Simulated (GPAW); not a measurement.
## AlAs (F-43m): refractive index against wavelength

The refractive index of AlAs (F-43m) below the direct gap (1.87 eV on the mesh) is read from one computed spectrum, n = √(Re ε).

Symmetry: F-43m, No. 216, cubic system. The conventional cell has a = 5.661 Å, b = 5.661 Å, c = 5.661 Å, α = 90.00°, β = 90.00°, γ = 90.00°. As on site c is surrounded by 4 Al at 2.45 Å. Al on site a is surrounded by 4 As at 2.45 Å.

Method: GPAW 26.7.0, LDA, RPA, k-mesh 11×11×11, local fields up to 50 eV, Lorentzian half width 0.15 eV.

Launch of the response step: `OMP_NUM_THREADS=1 python df.py`. The run took 2.5 min, its band step included, on 1 thread of Arm Neoverse N1, with other jobs on the host.

```tsv
wavelength (nm)	photon energy E (eV)	n
3000	0.413	3.0537
2000	0.620	3.0720
1550	0.800	?
1310	0.946	3.1188
1064	1.165	3.1651
```

In the single-oscillator model n² − 1 = E₀E_d/(E₀² − E²), so 1/(n² − 1) = E₀/E_d − E²/(E₀E_d) is linear in E².

Working, on the rows shown:

| x = E² (eV²) | y = 1/(n² − 1) |
| --- | --- |
| 0.170801 | 0.120119 |
| 0.384302 | 0.118523 |
| 0.895757 | 0.114588 |
| 1.35784 | 0.110891 |

Means: x̄ = 0.70218, ȳ = 0.11603. Σ(x − x̄)(y − ȳ) = -0.006614, Σ(x − x̄)² = 0.8508. Slope = -0.006614 / 0.8508 = -0.007774; intercept = ȳ − slope · x̄ = 0.12149. Turned back into n, the line misses the rows shown by at most 0.00077.

Q: Fill in the last column of the withheld row.

A: At x = 0.63984 the line gives y = 0.11651, that is 3.0956. The run gave 3.0949, so the interpolation is off by 0.00068, 0.6 % of the range in the table.

Refitted with all rows, the slope is -0.007777 and the intercept 0.1215. These give E₀ = √(intercept/−slope) = 3.95 eV and E_d = E₀/intercept = 32.5 eV; E₀ is 2.1 times the direct gap. The electronic limit at long wavelengths, without lattice vibrations, is n = √(1 + 1/intercept) = 3.038. Excitons are left out; LDA gaps are as a rule too small. The values come from a sum over the points of one k-mesh and carry its error, which grows as the direct gap shrinks. Spin-orbit coupling is left out.

[Logs are printed without paths, hosts, clocks, repeated set-up lines and the standing remarks that a program may print on its own settings, such as how far it seeks lower states.]
